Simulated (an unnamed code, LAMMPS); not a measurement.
**Molecular dynamics of glassy 58SiO2-12Al2O3-15BaO-15Li2O (mol %) (102 atoms)**

Wanted: a short trajectory of glassy 58SiO2-12Al2O3-15BaO-15Li2O (mol %) (102 atoms) with its pair distributions.

Method: Kohn-Sham DFT, RPBE, PAW (set soft_2), plane waves, in the unnamed code.

## Step 1: Starting point

The cell holds 102 atoms: 19 Si, 8 Al, 5 Ba, 10 Li and 60 O. Its edges and angles: a = 10.930 Å, b = 10.930 Å, c = 10.930 Å, α = 90.0°, β = 90.0°, γ = 90.0°. 102 atoms (19 Si, 8 Al, 5 Ba, 10 Li, 60 O) placed at random at 2.98 g/cm³, melted at 4000 K for 10 ps at fixed volume with the Morse and Coulomb pair potential with partial charges (Pedone, Malavasi, Menziani, Cormack and Segre, J. Phys. Chem. B 110, 11780 (2006)). Quenched from 4000 K to 300 K at 10 K/ps and fixed volume, held 10 ps at zero pressure, then minimised at fixed cell.

Limits known from the start: The quench rate of 10 K/ps far exceeds what a furnace or splat quench reaches, so expect more defects and frozen-in strain than in a real sample. The starting topology of bonds comes from the classical model, and needn't be the one that DFT or experiment would give. Sampling is at Γ alone, for a cell whose shortest periodic width is 11 Å. No spin–orbit coupling is included, so levels derived from the heavy atoms are approximate.

## Step 2: How the cell was made

A classical potential makes the cell.

This step: classical MD, Morse and Coulomb pair potential with partial charges (Pedone, Malavasi, Menziani, Cormack and Segre, J. Phys. Chem. B 110, 11780 (2006)) (LAMMPS 22 Jul 2025 - Update 4).

Contents of in.lmp:

```
# melt-quench of Si19Al8Ba5Li10O60
units metal
atom_style charge
boundary p p p
region box block 0 11.1130 0 11.1130 0 11.1130
create_box 5 box
mass 1 28.0850   # Si
mass 2 26.9815   # Al
mass 3 137.3270   # Ba
mass 4 6.9400   # Li
mass 5 15.9990   # O
create_atoms 1 random 19 91000 NULL overlap 1.5 maxtry 2000
create_atoms 2 random 8 91007 NULL overlap 1.5 maxtry 2000
create_atoms 3 random 5 91014 NULL overlap 1.5 maxtry 2000
create_atoms 4 random 10 91021 NULL overlap 1.5 maxtry 2000
create_atoms 5 random 60 91028 NULL overlap 1.5 maxtry 2000
pair_style hybrid/overlay pedone 5.5 coul/long 8.0
pair_coeff * * coul/long
pair_coeff 1 5 pedone 0.340554 2.006700 2.100000 1   # Si-O
pair_coeff 2 5 pedone 0.361581 1.900442 2.164818 0.9   # Al-O
pair_coeff 3 5 pedone 0.065011 1.547596 3.393410 5   # Ba-O
pair_coeff 4 5 pedone 0.001114 3.429506 2.681360 1   # Li-O
pair_coeff 5 5 pedone 0.042395 1.379316 3.618701 22   # O-O
set type 1 charge 2.4
set type 2 charge 1.8
set type 3 charge 1.2
set type 4 charge 0.6
set type 5 charge -1.2
kspace_style pppm 1.0e-4
neigh_modify delay 0 every 1 check yes
thermo_style custom step time temp pe press density
thermo_modify norm yes
timestep 0.002
thermo 100
# [... 18 lines left out ...]
thermo 1666
fix md all npt temp 300 300 0.2 iso 0 0 2
run 5000 post no
unfix md
thermo 100
min_style cg
minimize 0 1e-3 2000 20000
write_dump all custom glass.dump id type xs ys zs modify sort id
```

Run with:

```sh
$ lmp -in in.lmp -log none -nocite
```

Numbers of over 12 decimals in the logs are rounded to 6 here.

The program printed:

```text
LAMMPS (22 Jul 2025 - Update 4)
Created orthogonal box = (0 0 0) to (11.113 11.113 11.113)
Created 19 atoms
Created 8 atoms
Created 5 atoms
Created 10 atoms
Created 60 atoms
PPPM initialization ...
  G vector (1/distance) = 0.38065548
  grid = 12 12 12
  estimated relative force accuracy = 5.8348786e-05
   Step          Time           Temp          PotEng         Press         Density
         0   0              0              1.3262175      780145.64      2.982977
       100   0.2            0             -13.688176     -1300.9845      2.982977
       103   0.206          0             -13.693636     -5563.0033      2.982977
Minimization stats:
  Stopping criterion = energy tolerance
  Energy initial, next-to-last, final =
      1.32621752251442   -13.692414176265  -13.6936363944378
  Force two-norm initial, final = 314.5542 2.1701242
  Iterations, force evaluations = 103 131
[... 12 lines left out ...]
[... 2 lines left out ...]
   Step          Time           Temp          PotEng         Press         Density
[... 12 lines left out ...]
   Step          Time           Temp          PotEng         Press         Density
[... 3 lines left out ...]
    194922   389.844        314.17997     -13.848091      1377.3469      3.0991098
    196000   392            299.20707     -13.845984      4482.8027      3.1352841
   Step          Time           Temp          PotEng         Press         Density
    196000   392            299.20707     -13.845983      4483.1702      3.1352841
    196016   392.032        299.20707     -13.88695       869.84757      3.1352841
Minimization stats:
  Stopping criterion = linesearch alpha is zero
  Energy initial, next-to-last, final =
     -13.8459828888507  -13.8869501375279  -13.8869501375279
  Force two-norm initial, final = 13.324899 0.59219808
  Iterations, force evaluations = 16 65
```

## Step 3: Dynamics at 600 K

A Nosé–Hoover thermostat steers the temperature while disturbing the dynamics little. The time step is 1.0 fs.

Contents of input.yaml:

```yaml
crystal:
  lattice:
    - [10.93005, 0.0, 0.0]
    - [0.0, 10.93005, 0.0]
    - [0.0, 0.0, 10.93005]
  atoms:
    - { symbol: Si, position: [0.86596, 0.18102, 0.42704] }
    - { symbol: Si, position: [0.68332, 0.7616, 0.61943] }
    - { symbol: Si, position: [0.86736, 0.81508, 0.83372] }
    - { symbol: Si, position: [0.13851, 0.04873, 0.04405] }
    - { symbol: Si, position: [0.15943, 0.43631, 0.85398] }
    - { symbol: Si, position: [0.41116, 0.45552, 0.24031] }
    - { symbol: Si, position: [0.49506, 0.05141, 0.74719] }
    - { symbol: Si, position: [0.1964, 0.29011, 0.18538] }
    - { symbol: Si, position: [0.70878, 0.22554, 0.80263] }
    - { symbol: Si, position: [0.64382, 0.57841, 0.42625] }
    - { symbol: Si, position: [0.09917, 0.70276, 0.73163] }
    - { symbol: Si, position: [0.64431, 0.01472, 0.49328] }
    - { symbol: Si, position: [0.40177, 0.75831, 0.39148] }
    - { symbol: Si, position: [0.30885, 0.25767, 0.6779] }
    - { symbol: Si, position: [0.06908, 0.55515, 0.1874] }
    - { symbol: Si, position: [0.68057, 0.48468, 0.91186] }
    - { symbol: Si, position: [0.70833, 0.83791, 0.07189] }
    - { symbol: Si, position: [0.61453, 0.06072, 0.20151] }
    - { symbol: Si, position: [0.96231, 0.08463, 0.82206] }
    - { symbol: Al, position: [0.09692, 0.11705, 0.56677] }
    - { symbol: Al, position: [0.56458, 0.32319, 0.56324] }
    - { symbol: Al, position: [0.77944, 0.5956, 0.1767] }
    - { symbol: Al, position: [0.64396, 0.309, 0.31975] }
    - { symbol: Al, position: [0.02608, 0.98147, 0.31584] }
    - { symbol: Al, position: [0.20881, 0.5571, 0.4351] }
    - { symbol: Al, position: [0.29751, 0.60903, 0.03083] }
    - { symbol: Al, position: [0.29829, 0.86322, 0.86559] }
    - { symbol: Ba, position: [0.8845, 0.27906, 0.09456] }
    - { symbol: Ba, position: [0.34802, 0.08428, 0.368] }
    - { symbol: Ba, position: [0.90767, 0.46103, 0.6116] }
    - { symbol: Ba, position: [0.38638, 0.56888, 0.68877] }
    - { symbol: Ba, position: [0.44422, 0.25813, 0.98634] }
    - { symbol: Li, position: [0.13416, 0.30688, 0.46238] }
    - { symbol: Li, position: [0.51457, 0.75541, 0.8595] }
    - { symbol: Li, position: [0.43021, 0.86978, 0.11372] }
    - { symbol: Li, position: [0.53717, 0.62675, 0.04085] }
    - { symbol: Li, position: [0.792, 0.82484, 0.34255] }
    - { symbol: Li, position: [0.1177, 0.8249, 0.49017] }
    - { symbol: Li, position: [0.18848, 0.80865, 0.18516] }
    - { symbol: Li, position: [0.97661, 0.69136, 0.43144] }
    - { symbol: Li, position: [0.9373, 0.55829, 0.92493] }
    - { symbol: Li, position: [0.39839, 0.83793, 0.63624] }
    - { symbol: O, position: [0.72425, 0.65272, 0.52962] }
    - { symbol: O, position: [0.18932, 0.18675, 0.07759] }
    - { symbol: O, position: [0.1572, 0.22875, 0.30606] }
    - { symbol: O, position: [0.67202, 0.28816, 0.67749] }
    - { symbol: O, position: [0.04223, 0.70243, 0.60061] }
    - { symbol: O, position: [0.55534, 0.23484, 0.43274] }
    - { symbol: O, position: [0.70551, 0.5288, 0.05124] }
    - { symbol: O, position: [0.2093, 0.80018, 0.74436] }
    - { symbol: O, position: [0.6022, 0.46159, 0.49986] }
    - { symbol: O, position: [0.80653, 0.81535, 0.96589] }
    - { symbol: O, position: [0.68381, 0.32924, 0.90858] }
    - { symbol: O, position: [0.43094, 0.93136, 0.79619] }
    - { symbol: O, position: [0.2255, 0.96532, 0.96272] }
    - { symbol: O, position: [0.11255, 0.41021, 0.16869] }
    - { symbol: O, position: [0.57793, 0.8011, 0.02287] }
    - { symbol: O, position: [0.84591, 0.1788, 0.81549] }
    - { symbol: O, position: [0.74156, 0.75025, 0.1832] }
    - { symbol: O, position: [0.0887, 0.58268, 0.32988] }
    - { symbol: O, position: [0.1058, 0.002, 0.45962] }
    - { symbol: O, position: [0.23748, 0.19213, 0.5724] }
    - { symbol: O, position: [0.65705, 0.20043, 0.19775] }
    - { symbol: O, position: [0.03159, 0.40191, 0.90362] }
    - { symbol: O, position: [0.14422, 0.56822, 0.77882] }
    - { symbol: O, position: [0.22711, 0.333, 0.77265] }
    - { symbol: O, position: [0.96721, 0.84002, 0.33871] }
    - { symbol: O, position: [0.42776, 0.87765, 0.46706] }
    - { symbol: O, position: [0.33771, 0.33158, 0.18957] }
    - { symbol: O, position: [0.3864, 0.15275, 0.75528] }
    - { symbol: O, position: [0.91525, 0.09911, 0.31546] }
    - { symbol: O, position: [0.62071, 0.01243, 0.344] }
    - { symbol: O, position: [0.1595, 0.63963, 0.10947] }
    - { symbol: O, position: [0.29094, 0.69132, 0.47111] }
    - { symbol: O, position: [0.47964, 0.04994, 0.15168] }
    - { symbol: O, position: [0.73804, 0.55215, 0.32071] }
    - { symbol: O, position: [0.54735, 0.52462, 0.87928] }
    - { symbol: O, position: [0.33735, 0.72802, 0.93818] }
    [... 18 atom lines left out ...]
    - { symbol: O, position: [0.9061, 0.9523, 0.80283] }
    - { symbol: O, position: [0.69127, 0.87995, 0.53071] }
    - { symbol: O, position: [0.78791, 0.52694, 0.82897] }
    - { symbol: O, position: [0.99039, 0.73395, 0.82979] }
    - { symbol: O, position: [0.01737, 0.08235, 0.96181] }
    - { symbol: O, position: [0.16299, 0.45924, 0.54172] }
kpoints:
  mp_grid: { grid: [1, 1, 1] }
hamiltonian:
  xc: rpbe
scf:
  occupations: { method: fermi_dirac, width: 0.05 }
output:
  forces: true
md:
  timestep: 1.0
  n_steps: 202
  ensemble: nvt_nose_hoover
  temperature: 600
  initial_velocities: maxwell_boltzmann
  seed: 799
```

Run with:

```sh
$ dft run input.yaml --threads 4 --pin off --max-ram 8192MiB --backend cpu --events-out ev --progress --plain --runs-dir out
```

The program printed:

```text
Warning: md: disabling space-group detection — thermal motion breaks the input geometry's symmetry, so no spatial operation reduces the k-mesh or symmetrises the density; time reversal is kept, so that k and −k are solved as one point where they differ and the mesh holds both, and exact exchange and, on two spinor components, a DFT+U term hold to it where the run has them: [...]
Engine: dft, aarch64-unknown-linux-gnu
Pseudopotentials: kind: paw
Pseudopotential: Si, paw, valence charge 4, recommended cutoff 420 eV (normal), Si.paw
Pseudopotential: Al, paw, valence charge 3, recommended cutoff 420 eV (normal), Al.paw
Pseudopotential: Ba, paw, valence charge 10, recommended cutoff 420 eV (normal), Ba.paw
Pseudopotential: Li, paw, valence charge 3, recommended cutoff 420 eV (normal), Li.paw
Pseudopotential: O, paw, valence charge 6, recommended cutoff 420 eV (normal), O.paw
Functional definition: RPBE
  parameter kappa = 0.804
  parameter beta = 0.066725
  exchange = rpbe_x(kappa = kappa, mu = beta*pi^2/3)
  correlation = pbe_c(beta = beta)
Crystal: 102 atoms, lattice volume = 1305.769 Å³
Basis set: ecut = 420 eV, 25533 PW (Γ), exchange–correlation on 150×150×150 points (8 copies of the dense FFT grid, shifted against one another)
Bands: 372, of which v1, the nominal top of the filled ones, is band 270 counted from 1 (269 counted from 0)
Symmetry: 1 space group operations
k-points: 1
Non-local potential: Si, projectors of the file, l = 0: 2, l = 1: 2, l = 2: 2
Non-local potential: Al, projectors of the file, l = 0: 2, l = 1: 2, l = 2: 1
Non-local potential: Ba, projectors of the file, l = 0: 3, l = 1: 2, l = 2: 2, l = 3: 2
Non-local potential: Li, projectors of the file, l = 0: 3, l = 1: 2, l = 2: 1
Non-local potential: O, projectors of the file, l = 0: 2, l = 1: 2, l = 2: 1
PAW form: soft (Blöchl's): semilocal exchange-correlation on the pseudo side does not see the compensation charge
PAW frozen core: Si, regenerated for the run's functional, and the local potential with it (the file was generated under x = pbe(κ = 0.804, μ = 0.219515), c = pbe(β = 0.066725))
PAW frozen core: Al, regenerated for the run's functional, and the local potential with it (the file was generated under x = pbe(κ = 0.804, μ = 0.219515), c = pbe(β = 0.066725))
PAW frozen core: Ba, regenerated for the run's functional, and the local potential with it (the file was generated under x = pbe(κ = 0.804, μ = 0.219515), c = pbe(β = 0.066725))
PAW frozen core: O, regenerated for the run's functional, and the local potential with it (the file was generated under x = pbe(κ = 0.804, μ = 0.219515), c = pbe(β = 0.066725))
PAW one-centre angular grid: Si, 110 points (default); XC on 64 Gauss nodes
PAW one-centre angular grid: Al, 110 points (default); XC on 64 Gauss nodes
PAW one-centre angular grid: Ba, 194 points (default); XC on 64 Gauss nodes
PAW one-centre angular grid: Li, 110 points (default); XC on 64 Gauss nodes
PAW one-centre angular grid: O, 110 points (default); XC on 64 Gauss nodes
Initial density: superposition of atomic densities (neutral atoms: chi_scale 0, normalization atom), corrected by the library's trained network
Initial wavefunctions: pseudopotential atomic-orbital guess
Functional: x = rpbe, c = pbe(β = 0.066725)
SCF iter   1: F=—  HF=-82585.957607 eV  |F-HF|=—  |Δ(HF+E_count)|=         —  Δρ=4.43e-3  dr2=2.90e-1  ethr=1.77e-3  ⟨swp⟩=6.0  Hψ=1773  notcnv=0  defer=80
preconditioner: auto → Resta (q_TF=auto, 2.355 Å⁻¹)  ε∞=3.3  [insulator: Δε(μ)=3.939 eV  Ē_g=15.382 eV  σ=0.050 eV  W_gap=1.00  n_scr=256 (ndim 8)  ℏωp=23.2 eV  f_vac=0.080  D(μ)=0.00/eV (n_scr^D=0)  ε∞_Penn≈3.3]
SCF iter   2: F=—  HF=-82585.920885 eV  |F-HF|=—  |Δ(HF+E_count)|=   3.67e-2  Δρ=2.26e-3  dr2=4.07e-2  ethr=5.37e-5  ⟨swp⟩=2.0  Hψ=631  notcnv=0  defer=96
[...]
md step     5: t =     5.00 fs  T =   561.7 K  F+E_penalty+E_count = -82585.42224044 eV  E_kin = 7.332902 eV  conserved = -82578.08968909 eV  (4 SCF iters)
md step     7: t =     7.00 fs  T =   557.8 K  F+E_penalty+E_count = -82585.37022868 eV  E_kin = 7.281595 eV  conserved = -82578.08962464 eV  (4 SCF iters)
md step     9: t =     9.00 fs  T =   566.0 K  F+E_penalty+E_count = -82585.47821971 eV  E_kin = 7.388661 eV  conserved = -82578.09159656 eV  (4 SCF iters)
md step    11: t =    11.00 fs  T =   577.1 K  F+E_penalty+E_count = -82585.62510615 eV  E_kin = 7.534809 eV  conserved = -82578.09373984 eV  (4 SCF iters)
md step    13: t =    13.00 fs  T =   580.9 K  F+E_penalty+E_count = -82585.67305798 eV  E_kin = 7.583578 eV  conserved = -82578.09458841 eV  (4 SCF iters)
md step    15: t =    15.00 fs  T =   572.3 K  F+E_penalty+E_count = -82585.55813866 eV  E_kin = 7.471291 eV  conserved = -82578.09382271 eV  (4 SCF iters)
md step    17: t =    17.00 fs  T =   553.8 K  F+E_penalty+E_count = -82585.31309200 eV  E_kin = 7.230000 eV  conserved = -82578.09217507 eV  (4 SCF iters)
md step    19: t =    19.00 fs  T =   532.1 K  F+E_penalty+E_count = -82585.02573028 eV  E_kin = 6.946415 eV  conserved = -82578.09087573 eV  (3 SCF iters)
md step    21: t =    21.00 fs  T =   512.4 K  F+E_penalty+E_count = -82584.76562316 eV  E_kin = 6.689383 eV  conserved = -82578.09080783 eV  (4 SCF iters)
md step    23: t =    23.00 fs  T =   494.8 K  F+E_penalty+E_count = -82584.53267283 eV  E_kin = 6.459236 eV  conserved = -82578.09168387 eV  (4 SCF iters)
md step    25: t =    25.00 fs  T =   475.3 K  F+E_penalty+E_count = -82584.27434066 eV  E_kin = 6.204817 eV  conserved = -82578.09222505 eV  (4 SCF iters)
[...]
md step   195: t =   195.00 fs  T =   553.1 K  F+E_penalty+E_count = -82583.28716240 eV  E_kin = 7.221082 eV  conserved = -82578.08814137 eV  (4 SCF iters)
md step   197: t =   197.00 fs  T =   562.4 K  F+E_penalty+E_count = -82583.39509476 eV  E_kin = 7.342878 eV  conserved = -82578.09019483 eV  (4 SCF iters)
md step   199: t =   199.00 fs  T =   568.0 K  F+E_penalty+E_count = -82583.45263551 eV  E_kin = 7.415691 eV  conserved = -82578.09107125 eV  (3 SCF iters)
md step   201: t =   201.00 fs  T =   566.0 K  F+E_penalty+E_count = -82583.40831090 eV  E_kin = 7.388857 eV  conserved = -82578.08974670 eV  (4 SCF iters)
md step   202: t =   202.00 fs  T =   563.5 K  F+E_penalty+E_count = -82583.36720723 eV  E_kin = 7.356890 eV  conserved = -82578.08865185 eV  (9 SCF iters)
SCF converged after 9 iterations
Free energy (F): -82583.367207 eV
Harris-Foulkes:  -82583.367207 eV  (|F-HF|=1.83e-8)
Internal energy: -82583.367207 eV  (E = F + TS)
E sigma→0 (E₀):  -82583.367207 eV
Fermi energy:    6.947977 eV
--- Per-component energies (eV) ---
  E_band       = -2290.596348
  E_kinetic    = 12836.761314
  E_local      = -30558.318896  (includes V_loc(G=0)·N_el)
  E_nonlocal   = 3297.418323
  E_hartree    = 11176.103977
  E_xc         = -6844.968239
  E_vxc        = -7690.931458  (∫ρ·V_xc dr)
  E_paw        = -49556.205693  (= ΣΔE_a)
  E_vpaw       = -2527.884960  (= ΣTr[D̂ρ^β])
  E_aug_tail   = 0.149711  (compensation charges beyond the density's cutoff)
  E_ewald      = -22932.210118
  E_core_change = -2.097585  (= ΣΔE_core)
  E_smearing   = -0.000000  (= −TS)
  E_closure    = 0.000000  (closes the sum)
  Σ components = -82583.367207   (vs F -82583.367207, Δ=0.00e0)
--- Forces (eV/Å), atoms counted from 1 ---
  atom   1  Si     0.90418475     1.27046812     0.70832257
  atom   2  Si    -1.96309911     2.86552885     2.93187673
  atom   3  Si    -1.63252658    -0.28343212    -0.54052454
  atom   4  Si    -0.72087974     1.21112827     0.94971045
  atom   5  Si    -0.85159412    -0.90833779    -1.73263728
  atom   6  Si     2.51065574    -2.81936932    -0.82398337
  atom   7  Si    -1.44064782     0.60564768    -0.62783812
  atom   8  Si     1.66919953    -2.32091268     1.26286796
  atom   9  Si    -2.16327038     3.81223641    -1.06004121
  atom  10  Si     0.96015803     1.72690558    -1.52444241
  atom  11  Si    -0.43817076     0.27379217     1.87027305
  atom  12  Si     1.07951901     0.87854529    -1.23290468
  atom  13  Si     3.19487231     3.76737833    -0.90112669
  atom  14  Si    -1.77211509    -0.28280515     1.90654331
[...]
atom 101  O      2.09215865    -1.07873807     2.33186083
  atom 102  O     -0.50825350    -1.05366740     0.65535529
  max |Σ_I F_I| component: 4.25e-5 eV/Å
--- MD trajectory: 202 steps, t = 0.0 → 202.0 fs ---
  final state: T = 563.5 K   F+E_penalty+E_count = -82583.36720723 eV   E_kin = 7.356890 eV
  conserved energy: peak-to-peak 8.601e-3 eV (8.433e-5 eV/atom) over 202.0 fs
```

Elapsed: 27 min, on 4 threads of Arm Neoverse V1, shared host; peak memory 1.8 GiB; 1.7 h of CPU time.

The column dr2 measures how far the density is from self-consistency, as an energy; F and HF (Harris–Foulkes) agree once it is small.

The program notes that it switched symmetry off.

Rows from the run:

| time (fs) | T (K) | potential (meV/atom) | conserved (meV/atom) |
| --- | --- | --- | --- |
| 0.0 | 600 | 0.0 | 0.00 |
| 13.0 | 581 | 2.5 | 0.01 |
| 27.0 | 452 | 19.3 | 0.04 |
| 40.0 | 516 | 11.7 | 0.01 |
| 54.0 | 541 | 9.8 | 0.05 |
| 67.0 | 476 | 19.6 | 0.06 |
| 81.0 | 510 | 17.2 | 0.05 |
| 94.0 | 519 | 18.2 | 0.06 |
| 108.0 | 543 | 17.7 | 0.05 |
| 121.0 | 519 | 22.8 | 0.05 |
| 135.0 | 600 | 14.5 | 0.03 |
| 148.0 | 572 | 19.6 | 0.04 |
| 162.0 | 571 | 21.1 | 0.05 |
| 175.0 | 522 | 28.3 | 0.08 |
| 189.0 | 561 | 24.4 | 0.06 |
| 202.0 | 564 | 25.1 | 0.07 |

Mean square displacement from the first frame to the last: Si 0.055 Å², Al 0.058 Å², Ba 0.14 Å², Li 0.48 Å², O 0.11 Å².

Table of mean square displacement by time lag:

| time lag (fs) | Al (Å²) | Ba (Å²) | Li (Å²) | O (Å²) | Si (Å²) |
| --- | --- | --- | --- | --- | --- |
| 1.0 | 5.0e-5 | 9.6e-6 | 1.8e-4 | 8.3e-5 | 5.0e-5 |
| 9.0 | 0.00377 | 7.7e-4 | 0.0137 | 0.00615 | 0.00369 |
| 13.0 | 0.00733 | 0.00160 | 0.0271 | 0.0117 | 0.00693 |
| 21.0 | 0.0154 | 0.00410 | 0.0602 | 0.0241 | 0.0135 |
| 30.0 | 0.0225 | 0.00819 | 0.0964 | 0.0361 | 0.0180 |
| 38.0 | 0.0259 | 0.0129 | 0.120 | 0.0451 | 0.0198 |
| 42.0 | 0.0270 | 0.0156 | 0.129 | 0.0492 | 0.0204 |
| 51.0 | 0.0294 | 0.0223 | 0.143 | 0.0570 | 0.0219 |
| 59.0 | 0.0318 | 0.0289 | 0.152 | 0.0618 | 0.0235 |
| 63.0 | 0.0330 | 0.0325 | 0.157 | 0.0635 | 0.0246 |
| 71.0 | 0.0351 | 0.0398 | 0.164 | 0.0670 | 0.0275 |
| 80.0 | 0.0360 | 0.0483 | 0.168 | 0.0717 | 0.0311 |
| 88.0 | 0.0355 | 0.0560 | 0.168 | 0.0765 | 0.0336 |
| 92.0 | 0.0353 | 0.0599 | 0.168 | 0.0787 | 0.0345 |
| 101.0 | 0.0365 | 0.0684 | 0.169 | 0.0832 | 0.0365 |

Over the second half of 202 fs the temperature averages 554 K with swings of 28 K r.m.s. The conserved energy stays within 0.084 meV/atom, peak to peak. From first frame to last Li has the largest mean square displacement, 0.48 Å² at the end; the farthest move is 1.29 Å. The run spans 0.20 ps, too short for its means to be equilibrium values.

[end of part 1 of 3]

[Logs are printed without paths, hosts, clocks, repeated set-up lines and the standing remarks that a program may print on its own settings, such as how far it seeks lower states.]

[Hosts, paths, dates, database ids (printed as entryN), source tags and the programs' standing remarks are cut or masked in the printed files.]
